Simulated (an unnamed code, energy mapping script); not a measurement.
# YCo5: exchange couplings from total energies, part 2 of 2

Wanted: the magnetic order of YCo5, its couplings and an estimate of its ordering temperature, by LDA.

LDA; plane waves, collinear spin, no spin–orbit coupling.

So far. Step 5 (Order 4: uncompensated +++−−, cell A of 6 atoms): The run ends ferromagnetic, not as typed: a moment turned or collapsed in the SCF or in the program's search for a lower state.

### 6. Order 5: uncompensated +−+++, cell A of 6 atoms

Reversing part of the moments probes the couplings between the two sets.

File input.yaml:

```yaml
crystal:
  lattice:
    - [0.0, 0.0, 3.976]
    - [4.942, 0.0, 0.0]
    - [-2.471, 4.279897546, 0.0]
  atoms:
    - { symbol: "Y", position: [0.0, 0.0, 0.0] }
    - { symbol: Co, position: [0.0, 0.333333333, 0.666666667], spin: 2.0 }
    - { symbol: Co, position: [0.0, 0.666666667, 0.333333333], spin: -2.0 }
    - { symbol: Co, position: [0.5, 0.5, 0.0], spin: 2.0 }
    - { symbol: Co, position: [0.5, 0.5, 0.5], spin: 2.0 }
    - { symbol: Co, position: [0.5, 0.0, 0.5], spin: 2.0 }
magnetization:
  spin_polarized: true
kpoints:
  mp_grid: { grid: [8, 7, 7] }
hamiltonian:
  xc: lda
scf:
  occupations: { method: fermi_dirac, width: 0.1 }
output:
  eigenvalues: true
```

Command:

```
$ dft run input.yaml --threads 4 --pin off --max-ram 14336MiB --backend cpu --events-out ev --progress --plain --runs-dir out
```

Numbers of over 12 decimals in the logs are rounded to 6 here.

What it wrote:

```text
[...]
Crystal: 6 atoms, lattice volume = 84.097 Å³
Basis set: ecut = 420 eV, 1675 PW (Γ)
Bands: 64, of which v1, the nominal top of the filled ones, is band 48 counted from 1 (47 counted from 0)
Symmetry: 12 space group operations
[...]
k-points: 40 of 392 (time reversal used)
[...]
Starting moments: Σ|m| = 10 μB on 5 of 6 sites
[...]
k-point 0 ↑: bands = [... 44 lower, 13.7824, 14.0192, 14.0192, 14.8841, 14.8841, 14.8952, 16.2183, 16.4623, ... 12 higher]
  k-point 1 ↑: bands = [... 44 lower, 13.7681, 13.9920, 14.0003, 14.5817, 14.6884, 14.8843, 15.1712, 16.4078, ... 12 higher]
  k-point 2 ↑: bands = [... 44 lower, 13.7319, 13.9295, 13.9391, 14.0437, 14.2235, 14.3920, 14.8850, 15.8155, ... 12 higher]
  k-point 39 ↓: bands = [... 44 lower, 15.2625, 15.2662, 15.3687, 15.4717, 15.6193, 15.9276, 16.0900, 16.3219, ... 12 higher]
[key lines of the parts left out:]
SCF converged after 16 iterations
Magnetization: 6.9356 μB (51.4678 up, 44.5322 down)
Free energy (F): -29059.738933 eV
Fermi energy:    15.195138 eV
```

Run time: 24 s. Hardware: 4 threads of Arm Neoverse V1, shared host; peak memory 0.62 GiB; 93 s of CPU time.

The run ends ferromagnetic, not as typed: a moment turned or collapsed in the SCF or in the program's search for a lower state.

### 7. Run 6 (parallel; cell B, 12 atoms)

The parallel order again, as the reference for this cell.

File input.yaml:

```yaml
crystal:
  lattice:
    - [-4.942, 0.0, 0.0]
    - [-2.471, 4.279897546, 3.976]
    - [-2.471, 4.279897546, -3.976]
  atoms:
    - { symbol: "Y", position: [0.0, 0.0, 0.0] }
    - { symbol: "Y", position: [0.0, 0.5, 0.5] }
    - { symbol: Co, position: [0.666666667, 0.333333334, 0.333333334], spin: 2.0 }
    - { symbol: Co, position: [0.666666667, 0.833333333, 0.833333333], spin: 2.0 }
    - { symbol: Co, position: [0.333333333, 0.166666666, 0.166666666], spin: 2.0 }
    - { symbol: Co, position: [0.333333333, 0.666666667, 0.666666667], spin: 2.0 }
    - { symbol: Co, position: [0.5, 0.25, 0.75], spin: 2.0 }
    - { symbol: Co, position: [0.5, 0.75, 0.25], spin: 2.0 }
    - { symbol: Co, position: [0.5, 0.5, 0.0], spin: 2.0 }
    - { symbol: Co, position: [0.5, 0.0, 0.5], spin: 2.0 }
    - { symbol: Co, position: [0.0, 0.5, 0.0], spin: 2.0 }
    - { symbol: Co, position: [0.0, 0.0, 0.5], spin: 2.0 }
magnetization:
  spin_polarized: true
kpoints:
  mp_grid: { grid: [7, 7, 7] }
hamiltonian:
  xc: lda
scf:
  occupations: { method: fermi_dirac, width: 0.1 }
output:
  eigenvalues: true
```

What it wrote:

```text
[...]
Crystal: 12 atoms, lattice volume = 168.195 Å³
Basis set: ecut = 420 eV, 3335 PW (Γ)
Bands: 128, of which v1, the nominal top of the filled ones, is band 96 counted from 1 (95 counted from 0)
Symmetry: 16 space group operations
[...]
k-points: 64 of 343
[...]
Starting moments: Σ|m| = 20 μB on 10 of 12 sites
[...]
k-point 0 ↑: bands = [... 92 lower, 14.0210, 14.0212, 14.1561, 14.2684, 14.7219, 14.8400, 14.8586, 14.8856, ... 28 higher]
  k-point 1 ↑: bands = [... 92 lower, 14.0258, 14.0268, 14.0906, 14.1785, 14.5786, 14.7309, 14.7973, 14.8319, ... 28 higher]
  k-point 2 ↑: bands = [... 92 lower, 13.9975, 14.0528, 14.0947, 14.2872, 14.3131, 14.3857, 14.5523, 14.7347, ... 28 higher]
  k-point 63 ↓: bands = [... 92 lower, 15.2863, 15.3167, 15.4069, 15.4234, 15.5874, 15.5948, 15.6673, 15.9212, ... 28 higher]
[key lines of the parts left out:]
SCF converged after 16 iterations
Magnetization: 13.8500 μB (102.9250 up, 89.0750 down)
Free energy (F): -58119.482428 eV
Fermi energy:    15.196289 eV
```

Elapsed: 86 s, on 4 threads; peak memory 2.1 GiB.

The run ends ferromagnetic. For each magnetic atom its energy differs from the parallel run of the first cell by -0.66 meV, an error that one common reference would have brought in.

### 8. Order 7: compensated ++−−+−−++−, cell B of 12 atoms

Reversing part of the moments probes the couplings between the two sets.

File input.yaml:

```yaml
crystal:
  lattice:
    - [-4.942, 0.0, 0.0]
    - [-2.471, 4.279897546, 3.976]
    - [-2.471, 4.279897546, -3.976]
  atoms:
    - { symbol: "Y", position: [0.0, 0.0, 0.0] }
    - { symbol: "Y", position: [0.0, 0.5, 0.5] }
    - { symbol: Co, position: [0.666666667, 0.333333334, 0.333333334], spin: 2.0 }
    - { symbol: Co, position: [0.666666667, 0.833333333, 0.833333333], spin: 2.0 }
    - { symbol: Co, position: [0.333333333, 0.166666666, 0.166666666], spin: -2.0 }
    - { symbol: Co, position: [0.333333333, 0.666666667, 0.666666667], spin: -2.0 }
    - { symbol: Co, position: [0.5, 0.25, 0.75], spin: 2.0 }
    - { symbol: Co, position: [0.5, 0.75, 0.25], spin: -2.0 }
    - { symbol: Co, position: [0.5, 0.5, 0.0], spin: -2.0 }
    - { symbol: Co, position: [0.5, 0.0, 0.5], spin: 2.0 }
    - { symbol: Co, position: [0.0, 0.5, 0.0], spin: 2.0 }
    - { symbol: Co, position: [0.0, 0.0, 0.5], spin: -2.0 }
magnetization:
  spin_polarized: true
kpoints:
  mp_grid: { grid: [7, 7, 7] }
hamiltonian:
  xc: lda
scf:
  occupations: { method: fermi_dirac, width: 0.1 }
output:
  eigenvalues: true
```

What it wrote:

```text
[...]
Crystal: 12 atoms, lattice volume = 168.195 Å³
Basis set: ecut = 420 eV, 3335 PW (Γ)
Bands: 128, of which v1, the nominal top of the filled ones, is band 96 counted from 1 (95 counted from 0)
Symmetry: 2 space group operations
[...]
k-points: 100 of 343 (time reversal used)
[...]
Starting moments: Σ|m| = 20 μB on 10 of 12 sites
[...]
k-point 0 ↑: bands = [... 92 lower, 15.4259, 15.4259, 15.6915, 15.6991, 15.8623, 16.0538, 16.4081, 16.4269, ... 28 higher]
  k-point 1 ↑: bands = [... 92 lower, 15.4299, 15.4560, 15.4939, 15.6974, 15.8428, 16.0245, 16.1901, 16.2991, ... 28 higher]
  k-point 2 ↑: bands = [... 92 lower, 15.4264, 15.4391, 15.5023, 15.5235, 15.7383, 15.8041, 15.9734, 16.2219, ... 28 higher]
  k-point 99 ↓: bands = [... 92 lower, 13.8287, 13.8946, 13.9866, 13.9917, 14.0299, 14.1292, 14.1983, 14.6835, ... 28 higher]
[key lines of the parts left out:]
SCF converged after 39 iterations
Magnetization: -13.8500 μB (89.0750 up, 102.9250 down)
Free energy (F): -58119.482428 eV
Fermi energy:    15.196310 eV
```

It took 12 min on 4 threads; peak memory 3.1 GiB.

The run ends ferromagnetic, not as typed: a moment turned or collapsed in the SCF or in the program's search for a lower state.

### 9. The fit

Each energy difference is a sum of couplings weighted by the pairs that the order reverses. A few near shells are fitted to the differences by least squares. Energies are those extrapolated to zero occupation width, not the free energies F.

Energies from the parallel order of the same cell:

```csv
order,atoms,energy (meV a magnetic atom),moments (μB),moments kept as typed
parallel in cell A,6,0.00,1.48 to 1.50,yes
uncompensated ++−−− in cell A (typed; ended ferromagnetic),6,0.00,1.48 to 1.50,no
uncompensated +−++− in cell A (typed; ended ferromagnetic),6,0.00,1.48 to 1.50,no
uncompensated +++−− in cell A (typed; ended ferromagnetic),6,0.00,1.48 to 1.50,no
uncompensated +−+++ in cell A (typed; ended ferromagnetic),6,0.00,1.48 to 1.50,no
parallel in cell B,12,0.00,1.48 to 1.49,yes
compensated ++−−+−−++− in cell B (typed; ended ferromagnetic),12,0.00,1.48 to 1.49,no
```

No pair of orders in one cell converged with its signs kept, so no coupling can be fitted.

### 10. Results

| Quantity | Value |
| --- | --- |
| couplings | not obtained |

What this shows: No pair of a parallel and an opposed order came out as typed: 0 of 7 runs did not finish, and those that did end ferromagnetic. That shows what these starts end on, not which order is the ground state.

[Logs and program files are shortened in this print: banners, set-up blocks, solver, clock and traceback lines can be left out without a mark of their own.]

[Logs are printed without paths, hosts, clocks, repeated set-up lines and the standing remarks that a program may print on its own settings, such as how far it seeks lower states.]

[Hosts, paths, dates, database ids (printed as entryN), source tags and the programs' standing remarks are cut or masked in the printed files.]

[Where a cell is said to come from a database of computed structures, the database is the Materials Project.]
